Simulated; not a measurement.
## The PbSe/KCl superlattice along [001]: levels across the interface

Wanted: how the levels line up in the PbSe/KCl superlattice along [001]. Spin–orbit coupling is left out of the bands throughout.

Calculated with an electronic-structure code; DFT, LDA, plane-wave PAW, default files, scalar-relativistic.

**1. Set-up**

The cell holds 16 atoms: 4 Pb, 4 Se, 4 K and 4 Cl. Cell: a = 4.389 Å, b = 4.389 Å, c = 24.828 Å, α = 90.0°, β = 90.0°, γ = 90.0°. It derives from PbSe and KCl. How the cell was made: superlattice; lower half PbSe; upper half KCl; 4 atomic planes a side; in-plane lattice 6.2071 Å as the cubic edge. The structure's axis is c.

**2. Relaxation**

Atoms near a foreign or missing neighbour move off the ideal sites, so they are relaxed first.

Contents of input.yaml:

```yaml
crystal:
  lattice:
    - [4.3890966436, 0.0, 0.0]
    - [0.0, 4.3890966436, 0.0]
    - [0.0, 0.0, 24.82848]
  atoms:
    - { symbol: Pb, position: [0.0, 0.0, 0.0] }
    - { symbol: Se, position: [0.5, 0.5, 0.0] }
    - { symbol: Pb, position: [0.5, 0.5, 0.1222347884] }
    - { symbol: Se, position: [0.0, 0.0, 0.1222347884] }
    - { symbol: Pb, position: [0.0, 0.0, 0.2444695769] }
    - { symbol: Se, position: [0.5, 0.5, 0.2444695769] }
    - { symbol: Pb, position: [0.5, 0.5, 0.3667043653] }
    - { symbol: Se, position: [0.0, 0.0, 0.3667043653] }
    - { symbol: K, position: [0.0, 0.0, 0.4889391537] }
    - { symbol: Cl, position: [0.5, 0.5, 0.4889391537] }
    - { symbol: K, position: [0.5, 0.5, 0.6167043653] }
    - { symbol: Cl, position: [0.0, 0.0, 0.6167043653] }
    - { symbol: K, position: [0.0, 0.0, 0.7444695769] }
    - { symbol: Cl, position: [0.5, 0.5, 0.7444695769] }
    - { symbol: K, position: [0.5, 0.5, 0.8722347884] }
    - { symbol: Cl, position: [0.0, 0.0, 0.8722347884] }
kpoints:
  mp_grid: { grid: [6, 6, 1] }
scf:
  occupations: { method: fermi_dirac, width: 0.02 }
  n_extra_bands: 16
hamiltonian:
  xc: lda
  pseudopotentials: { kind: paw }
output:
  forces: true
relax:
  f_tol: 0.03
  max_steps: 40
  cell: { fix: [a, b, angles] }
```

Command:

```
> dft run input.yaml --threads 4 --pin off --max-ram 10240MiB --backend cpu --events-out ev --progress --plain --runs-dir out
```

Numbers of over 12 decimals in the logs are rounded to 6 here.

The program printed:

```text
scf.n_extra_bands = 16 over 92 filled bands (N_el = 184.0): the run solves 108 bands
Engine: dft, aarch64-unknown-linux-gnu
Pseudopotentials: kind: paw
Pseudopotential: Pb, paw, valence charge 14, recommended cutoff 420 eV (normal), Pb.paw
Pseudopotential: Se, paw, valence charge 16, recommended cutoff 420 eV (normal), Se.paw
Pseudopotential: K, paw, valence charge 9, recommended cutoff 420 eV (normal), K.paw
Pseudopotential: Cl, paw, valence charge 7, recommended cutoff 420 eV (normal), Cl.paw
Functional definition: SPW92
  exchange = slater_x
  correlation = pw_c
Crystal: 16 atoms, lattice volume = 478.300 Å³
Basis set: ecut = 420 eV, 9459 PW (Γ)
Bands: 108, of which v1, the nominal top of the filled ones, is band 92 counted from 1 (91 counted from 0)
Symmetry: 8 space group operations
Space group: P4mm (ITA 99), of the structure as read, at distance tolerance 7.8e-5 Å
k-points: 10 of 36
Non-local potential: Pb, projectors of the file, l = 0: 2, l = 1: 2, l = 2: 2, l = 3: 2
Non-local potential: Se, projectors of the file, l = 0: 2, l = 1: 2, l = 2: 3, l = 3: 1
Non-local potential: K, projectors of the file, l = 0: 3, l = 1: 2, l = 2: 2
Non-local potential: Cl, projectors of the file, l = 0: 2, l = 1: 2, l = 2: 2
PAW form: soft (Blöchl's): semilocal exchange-correlation on the pseudo side does not see the compensation charge
PAW frozen core: Pb, regenerated for the run's functional, and the local potential with it (the file was generated under x = pbe(κ = 0.804, μ = 0.219515), c = pbe(β = 0.066725))
PAW frozen core: Se, regenerated for the run's functional, and the local potential with it (the file was generated under x = pbe(κ = 0.804, μ = 0.219515), c = pbe(β = 0.066725))
PAW frozen core: K, regenerated for the run's functional, and the local potential with it (the file was generated under x = pbe(κ = 0.804, μ = 0.219515), c = pbe(β = 0.066725))
PAW frozen core: Cl, regenerated for the run's functional, and the local potential with it (the file was generated under x = pbe(κ = 0.804, μ = 0.219515), c = pbe(β = 0.066725))
PAW one-centre angular grid: Pb, 590 points (default); XC on 64 Gauss nodes
PAW one-centre angular grid: Se, 590 points (default); XC on 64 Gauss nodes
PAW one-centre angular grid: K, 110 points (default); XC on 64 Gauss nodes
PAW one-centre angular grid: Cl, 110 points (default); XC on 64 Gauss nodes
Initial density: superposition of atomic densities (neutral atoms: chi_scale 0, normalization atom), corrected by the library's trained network
Initial wavefunctions: pseudopotential atomic-orbital guess
Functional: x = slater, c = lda
SCF iter   1: F=—  HF=-78123.221382 eV  |F-HF|=—  |Δ(HF+E_count)|=         —  Δρ=5.75e-3  dr2=2.61e-1  ethr=1.77e-3  ⟨swp⟩=7.7  Hψ=4829  notcnv=0  defer=13
preconditioner: auto → Resta (q_TF=auto, 2.327 Å⁻¹)  ε∞=3.1  [insulator: Δε(μ)=0.879 eV  Ē_g=13.600 eV  σ=0.020 eV  W_gap=1.00  n_scr=114 (ndim 8)  ℏωp=19.8 eV  f_vac=0.088  D(μ)=0.00/eV (n_scr^D=0)  ε∞_Penn≈3.1]
SCF iter   2: F=—  HF=-78123.157990 eV  |F-HF|=—  |Δ(HF+E_count)|=   6.34e-2  Δρ=2.84e-3  dr2=4.43e-2  ethr=1.42e-4  ⟨swp⟩=2.4  Hψ=1536  notcnv=0  defer=97
SCF iter   3: F=—  HF=-78123.146690 eV  |F-HF|=—  |Δ(HF+E_count)|=   1.13e-2  Δρ=1.04e-3  dr2=1.82e-2  ethr=2.40e-5  ⟨swp⟩=3.0  Hψ=1299  notcnv=0  defer=97
SCF iter   4: F=—  HF=-78123.143681 eV  |F-HF|=—  |Δ(HF+E_count)|=   3.01e-3  Δρ=3.84e-4  dr2=1.60e-3  ethr=9.89e-6  ⟨swp⟩=2.0  Hψ=1160  notcnv=0  defer=97
SCF iter   5: F=—  HF=-78123.143343 eV  |F-HF|=—  |Δ(HF+E_count)|=   3.38e-4  Δρ=1.23e-4  dr2=1.38e-4  ethr=8.67e-7  ⟨swp⟩=3.1  Hψ=2094  notcnv=0  defer=96
SCF iter   6: F=—  HF=-78123.143325 eV  |F-HF|=—  |Δ(HF+E_count)|=   1.79e-5  Δρ=5.17e-5  dr2=2.89e-5  ethr=7.49e-8  ⟨swp⟩=2.0  Hψ=1904  notcnv=0  defer=96
SCF iter   7: F=—  HF=-78123.143189 eV  |F-HF|=—  |Δ(HF+E_count)|=   1.35e-4  Δρ=1.68e-5  dr2=7.89e-6  ethr=1.57e-8  ⟨swp⟩=2.0  Hψ=1904  notcnv=0  defer=96
SCF iter   8: F=—  HF=-78123.143189 eV  |F-HF|=—  |Δ(HF+E_count)|=   5.24e-7  Δρ=8.83e-6  dr2=1.95e-6  ethr=4.29e-9  ⟨swp⟩=2.0  Hψ=1181  notcnv=0  defer=96
SCF iter   9: F=—  HF=-78123.143189 eV  |F-HF|=—  |Δ(HF+E_count)|=   1.56e-7  Δρ=3.46e-6  dr2=1.23e-7  ethr=1.06e-9  ⟨swp⟩=2.0  Hψ=1087  notcnv=0  defer=96
SCF iter  10: F=-78123.143189 eV  HF=-78123.143189 eV  |F-HF|=3.10e-9  |Δ(HF+E_count)|=   3.27e-9  Δρ=1.04e-6  dr2=1.13e-8  ethr=5.43e-11  ⟨swp⟩=4.0  Hψ=3205  notcnv=0
SCF 1 converged in 10 iterations: F = -78123.143189 eV  dr2 = 1.13e-8
  greatest PAW one-centre occupation: 1.000 electrons in one spin orbital (limit 2), on the Se atom at site 5 (counted from 0), in its partial waves of l = 2
relax step   1: F+E_penalty+E_count = -78123.14318876 eV  Δ(F+E_penalty+E_count) = +0.000e0 eV  max|allowed force component| = 3.479e-1 eV/Å  Δτ_max = 0.0000 Å  P = -2.313 GPa  Ω = 478.300 Å³  fix = [a, b, alpha, beta, gamma]  reactions: a -2.657, b -2.657 GPa  (10 SCF iters, dr2 threshold 1.00e-7 eV, accepted)
Crystal: 16 atoms, lattice volume = 469.085 Å³
Basis set: ecut = 420 eV, 9217 PW (Γ)
Initial density: handed on by an earlier stage of this run
Initial wavefunctions: those handed on with the density
iter 1 solved again at ethr=1.46e-4 eV; its pass at ethr=3.10e-3 eV (dr2=2.68e-1 eV) is discarded
SCF iter   1: F=—  HF=-78123.326680 eV  |F-HF|=—  |Δ(HF+E_count)|=         —  Δρ=3.70e-3  dr2=2.69e-1  ethr=1.46e-4  ⟨swp⟩=3.6  Hψ=4936  notcnv=0
preconditioner: auto → Resta (q_TF=auto, 2.334 Å⁻¹)  ε∞=3.1  [insulator: Δε(μ)=0.995 eV  Ē_g=13.809 eV  σ=0.020 eV  W_gap=1.00  n_scr=114 (ndim 8)  ℏωp=20.0 eV  f_vac=0.073  D(μ)=0.00/eV (n_scr^D=0)  ε∞_Penn≈3.1]
SCF iter   2: F=—  HF=-78123.274115 eV  |F-HF|=—  |Δ(HF+E_count)|=   5.26e-2  Δρ=1.58e-3  dr2=3.99e-2  ethr=1.46e-4  ⟨swp⟩=4.6  Hψ=2346  notcnv=0  defer=36
SCF iter   3: F=—  HF=-78123.267074 eV  |F-HF|=—  |Δ(HF+E_count)|=   7.04e-3  Δρ=7.71e-4  dr2=1.09e-2  ethr=2.17e-5  ⟨swp⟩=3.1  Hψ=1646  notcnv=0  defer=89
SCF iter   4: F=—  HF=-78123.264939 eV  |F-HF|=—  |Δ(HF+E_count)|=   2.13e-3  Δρ=3.51e-4  dr2=9.64e-4  ethr=5.94e-6  ⟨swp⟩=2.3  Hψ=1455  notcnv=0  defer=89
SCF iter   5: F=—  HF=-78123.264558 eV  |F-HF|=—  |Δ(HF+E_count)|=   3.81e-4  Δρ=9.55e-5  dr2=6.12e-5  ethr=5.24e-7  ⟨swp⟩=2.3  Hψ=1945  notcnv=0  defer=89
SCF iter   6: F=—  HF=-78123.264541 eV  |F-HF|=—  |Δ(HF+E_count)|=   1.72e-5  Δρ=4.50e-5  dr2=9.78e-6  ethr=3.33e-8  ⟨swp⟩=2.0  Hψ=1920  notcnv=0  defer=90
SCF iter   7: F=—  HF=-78123.264543 eV  |F-HF|=—  |Δ(HF+E_count)|=   1.78e-6  Δρ=1.21e-5  dr2=5.66e-6  ethr=8.70e-10  ⟨swp⟩=4.6  Hψ=3730  notcnv=0
[...]
Crystal: 16 atoms, lattice volume = 467.757 Å³
iter 1 solved again at ethr=6.01e-5 eV; its pass at ethr=3.10e-3 eV (dr2=1.11e-1 eV) is discarded
SCF iter   1: F=—  HF=-78123.323622 eV  |F-HF|=—  |Δ(HF+E_count)|=         —  Δρ=3.74e-3  dr2=1.11e-1  ethr=6.01e-5  ⟨swp⟩=3.7  Hψ=4228  notcnv=0
preconditioner: auto → Resta (q_TF=auto, 2.335 Å⁻¹)  ε∞=3.1  [insulator: Δε(μ)=1.001 eV  Ē_g=13.752 eV  σ=0.020 eV  W_gap=1.00  n_scr=114 (ndim 8)  ℏωp=20.0 eV  f_vac=0.068  D(μ)=0.00/eV (n_scr^D=0)  ε∞_Penn≈3.1]
SCF iter   2: F=—  HF=-78123.297239 eV  |F-HF|=—  |Δ(HF+E_count)|=   2.64e-2  Δρ=1.60e-3  dr2=2.11e-2  ethr=6.01e-5  ⟨swp⟩=4.6  Hψ=1925  notcnv=0
SCF iter   3: F=—  HF=-78123.293722 eV  |F-HF|=—  |Δ(HF+E_count)|=   3.52e-3  Δρ=7.22e-4  dr2=5.83e-3  ethr=1.14e-5  ⟨swp⟩=4.2  Hψ=1842  notcnv=0
SCF iter   4: F=—  HF=-78123.292797 eV  |F-HF|=—  |Δ(HF+E_count)|=   9.25e-4  Δρ=2.78e-4  dr2=3.96e-4  ethr=3.17e-6  ⟨swp⟩=3.1  Hψ=1648  notcnv=0  defer=19
SCF iter   5: F=—  HF=-78123.292629 eV  |F-HF|=—  |Δ(HF+E_count)|=   1.68e-4  Δρ=4.95e-5  dr2=1.49e-5  ethr=2.15e-7  ⟨swp⟩=2.0  Hψ=1963  notcnv=0  defer=19
SCF iter   6: F=—  HF=-78123.292623 eV  |F-HF|=—  |Δ(HF+E_count)|=   5.38e-6  Δρ=2.64e-5  dr2=3.43e-6  ethr=8.70e-10  ⟨swp⟩=5.1  Hψ=4643  notcnv=0
SCF iter   7: F=-78123.292624 eV  HF=-78123.292624 eV  |F-HF|=6.11e-7  |Δ(HF+E_count)|=   9.77e-7  Δρ=7.62e-6  dr2=9.49e-7  ethr=8.70e-10  ⟨swp⟩=4.2  Hψ=3654  notcnv=0
SCF 3 converged in 7 iterations: F = -78123.292624 eV  dr2 = 9.49e-7
relax step   3: F+E_penalty+E_count = -78123.29262362 eV  Δ(F+E_penalty+E_count) = -2.808e-2 eV  max|allowed force component| = 4.187e-2 eV/Å  Δτ_max = 0.1240 Å  P = -1.593 GPa  Ω = 467.757 Å³  energy of the carried Pulay correction = +8.457e-4 eV  fix = [a, b, alpha, beta, gamma]  reactions: a -2.413, b -2.413 GPa  (7 SCF iters, dr2 threshold 1.60e-6 eV, accepted)
[...]
relax step   4: F+E_penalty+E_count = -78123.29372956 eV  Δ(F+E_penalty+E_count) = -1.106e-3 eV  max|allowed force component| = 9.601e-3 eV/Å  Δτ_max = 0.0235 Å  P = -1.609 GPa  Ω = 468.374 Å³  energy of the carried Pulay correction = +7.957e-4 eV  fix = [a, b, alpha, beta, gamma]  reactions: a -2.416, b -2.416 GPa  (7 SCF iters, dr2 threshold 1.10e-7 eV, accepted)
Initial wavefunctions: pseudopotential atomic-orbital guess (no wavefunctions were taken with the density)
iter 1 solved again at ethr=3.06e-8 eV; its pass at ethr=3.10e-3 eV (dr2=5.64e-5 eV) is discarded
SCF iter   1: F=—  HF=-78123.292843 eV  |F-HF|=—  |Δ(HF+E_count)|=         —  Δρ=2.30e-5  dr2=4.43e-7  ethr=3.06e-8  ⟨swp⟩=3.9  Hψ=7401  notcnv=0
preconditioner: auto → Resta (q_TF=auto, 2.335 Å⁻¹)  ε∞=3.1  [insulator: Δε(μ)=1.021 eV  Ē_g=13.745 eV  σ=0.020 eV  W_gap=1.00  n_scr=114 (ndim 8)  ℏωp=20.0 eV  f_vac=0.069  D(μ)=0.00/eV (n_scr^D=0)  ε∞_Penn≈3.1]
SCF iter   2: F=—  HF=-78123.292972 eV  |F-HF|=—  |Δ(HF+E_count)|=   1.29e-4  Δρ=1.18e-5  dr2=1.21e-7  ethr=2.41e-10  ⟨swp⟩=2.0  Hψ=2000  notcnv=0
SCF iter   3: F=—  HF=-78123.292972 eV  |F-HF|=—  |Δ(HF+E_count)|=   3.10e-8  Δρ=3.39e-6  dr2=3.00e-8  ethr=6.58e-11  ⟨swp⟩=2.0  Hψ=1317  notcnv=0
SCF iter   4: F=—  HF=-78123.292972 eV  |F-HF|=—  |Δ(HF+E_count)|=  1.46e-11  Δρ=8.78e-7  dr2=6.02e-9  ethr=1.63e-11  ⟨swp⟩=2.1  Hψ=1880  notcnv=0
SCF iter   5: F=—  HF=-78123.292972 eV  |F-HF|=—  |Δ(HF+E_count)|=  3.93e-10  Δρ=2.11e-7  dr2=5.06e-10  ethr=3.27e-12  ⟨swp⟩=2.0  Hψ=1168  notcnv=0
SCF iter   6: F=-78123.292972 eV  HF=-78123.292972 eV  |F-HF|=4.37e-11  |Δ(HF+E_count)|=  2.91e-11  Δρ=9.75e-8  dr2=8.22e-11  ethr=1.00e-12  ⟨swp⟩=4.0  Hψ=3211  notcnv=0
SCF 5 converged in 6 iterations: F = -78123.292972 eV  dr2 = 8.22e-11
relax step   5: F+E_penalty+E_count = -78123.29297193 eV  Δ(F+E_penalty+E_count) = +7.576e-4 eV  max|allowed force component| = 9.680e-3 eV/Å  Δτ_max = 0.0000 Å  P = -1.610 GPa  Ω = 468.374 Å³  fix = [a, b, alpha, beta, gamma]  reactions: a -2.416, b -2.416 GPa  stress off target by 2.95e-3 GPa on what of the cell is left free  SCF on the basis re-selected at this cell (its energy is not comparable with the rows above)  (6 SCF iters)
basis re-selected at this cell: Δ(F+E_penalty+E_count) = +7.576e-4 eV, ΔP = -0.001 GPa vs the last step (what re-selecting the basis moved, of the pressure what is left beyond the Pulay correction that the steps carried, after the strain that the cell walked since its last selection, with what the two solves' SCF thresholds leave and, on support functions, any second-order correction that the steps lacked; it is no m [...]
SCF converged after 6 iterations
Free energy (F): -78123.292972 eV
Harris-Foulkes:  -78123.292972 eV  (|F-HF|=4.37e-11)
Internal energy: -78123.292972 eV  (E = F + TS)
E sigma→0 (E₀):  -78123.292972 eV
Fermi energy:    6.206161 eV
--- Per-component energies (eV) ---
  E_band       = -2410.542463
  E_kinetic    = 3288.892544
  E_local      = -34247.985338  (includes V_loc(G=0)·N_el)
  E_nonlocal   = -758.711221
  E_hartree    = 15986.015387
  E_xc         = -2249.999598
  E_vxc        = -2072.010861  (∫ρ·V_xc dr)
  E_paw        = -53181.364399  (= ΣΔE_a)
  E_vpaw       = -592.756530  (= ΣTr[D̂ρ^β])
  E_aug_tail   = -0.001748  (compensation charges beyond the density's cutoff)
  E_ewald      = -6970.489161
  E_core_change = 10.350561  (= ΣΔE_core)
  E_smearing   = -0.000000  (= −TS)
  E_closure    = -0.000000  (closes the sum)
  Σ components = -78123.292972   (vs F -78123.292972, Δ=0.00e0)
--- Forces (eV/Å), atoms counted from 1 ---
  atom   1  Pb    -0.00000000     0.00000000     0.00257394
  atom   2  Se    -0.00000000     0.00000000     0.00806078
  atom   3  Pb     0.00000000    -0.00000000    -0.00967992
  atom   4  Se    -0.00000000     0.00000000     0.00080780
  atom   5  Pb    -0.00000000     0.00000000     0.00242719
  atom   6  Se    -0.00000000     0.00000000     0.00484473
  atom   7  Pb     0.00000000    -0.00000000    -0.00946627
  atom   8  Se    -0.00000000     0.00000000     0.00022097
  atom   9  K      0.00000000    -0.00000000    -0.00121875
  atom  10  Cl    -0.00000000     0.00000000     0.00704565
  atom  11  K      0.00000000    -0.00000000    -0.00179988
  atom  12  Cl    -0.00000000     0.00000000     0.00100283
  atom  13  K      0.00000000    -0.00000000    -0.00384235
  atom  14  Cl    -0.00000000     0.00000000     0.00379164
  atom  15  K      0.00000000    -0.00000000    -0.00759135
  atom  16  Cl    -0.00000000     0.00000000     0.00282448
  max |Σ_I F_I| component: 1.48e-6 eV/Å
--- Stress (GPa, compression-positive) ---
       -2.416150      -0.000000      -0.000000
       -0.000000      -2.416150       0.000000
       -0.000000       0.000000       0.002952
  P = ⅓ Tr σ = -1.6098 GPa (-16.098 kbar)
--- Relaxed structure (4 steps of the walk, 4 accepted, 1 SCFs on fresh bases) ---
  F+E_penalty+E_count = -78123.29297193 eV   max|allowed force component| = 9.680e-3 eV/Å   (the final SCF, on the basis selected at the relaxed cell)
  cell:  # Å, volume = 468.3736 Å³
    - [4.3890966436, 0.0, 0]
    - [0.0, 4.3890966436, 0.0]
    - [0, 0.0, 24.313199]
  atoms:
    - { symbol: Pb, position: [0, 0.0, -0.000819217] }
    - { symbol: Se, position: [0.5, 0.5, -0.00167284] }
    - { symbol: Pb, position: [0.5, 0.5, 0.117557] }
    - { symbol: Se, position: [0, 0.0, 0.117932] }
    - { symbol: Pb, position: [0, 0.0, 0.246453] }
    - { symbol: Se, position: [0.5, 0.5, 0.245988] }
    - { symbol: Pb, position: [0.5, 0.5, 0.364823] }
    - { symbol: Se, position: [0, 0.0, 0.365606] }
    - { symbol: K, position: [0, 0.0, 0.495855] }
    - { symbol: Cl, position: [0.5, 0.5, 0.494474] }
    - { symbol: K, position: [0.5, 0.5, 0.619536] }
    - { symbol: Cl, position: [0, 0.0, 0.620053] }
    - { symbol: K, position: [0, 0.0, 0.744461] }
    - { symbol: Cl, position: [0.5, 0.5, 0.743805] }
    - { symbol: K, position: [0.5, 0.5, 0.868185] }
    - { symbol: Cl, position: [0, 0.0, 0.869277] }
```

It took 70 s on 4 threads of Arm Neoverse V1, shared host; peak memory 1.4 GiB; 4.6 min of CPU time.

Relaxation path:

```csv
step,energy less that of the first step (eV),largest force component (eV/Å),pressure (GPa),volume (Å³)
1,0.0000,0.3479,-2.31,478.30
2,-0.1214,0.1656,-1.48,469.09
3,-0.1494,0.0419,-1.59,467.76
4,-0.1505,0.0096,-1.61,468.37
5*,-0.1498,0.0097,-1.61,468.37
```

Relaxation steps marked * repeat the geometry before them on a plane-wave basis chosen anew for their cell, so energy and pressure can jump there.

Forces are held to the 8 operations that the run works with; a distortion that breaks them can't arise in this run.

```csv
cell as run,before,after,change
a (Å),4.389,4.389,+0.0 %
b (Å),4.389,4.389,+0.0 %
c (Å),24.828,24.313,-2.1 %
volume (Å³/atom),29.89,29.27,-2.1 %
```

The atoms that moved most (Å, as changes of fractional coordinates times the final cell):

```csv
atom,dx,dy,dz,length
K9,0.000,0.000,0.168,0.168
Cl10,0.000,0.000,0.135,0.135
Pb3,0.000,0.000,-0.114,0.114
Se4,0.000,0.000,-0.105,0.105
K15,0.000,0.000,-0.098,0.098
Cl12,0.000,0.000,0.081,0.081
Cl16,0.000,0.000,-0.072,0.072
K11,0.000,0.000,0.069,0.069
```

This step gave:

* free energy: -78123.2930 eV
* Fermi energy: 6.206 eV
* gap by band count: 1.021 eV
* symmetry operations: 8
* pressure: -1.610 GPa

The relaxation ends with a largest force component of 0.0097 eV/Å.

[end of part 1 of 3]

[Logs are printed without paths, hosts, clocks, repeated set-up lines and the standing remarks that a program may print on its own settings, such as how far it seeks lower states.]

[Hosts, paths, dates, database ids (printed as entryN), source tags and the programs' standing remarks are cut or masked in the printed files.]

[Maps of the electrostatic potential energy from the program leave out the sawtooth potential of an applied field or a dipole correction, so their vacuum need not be flat; work functions include it.]
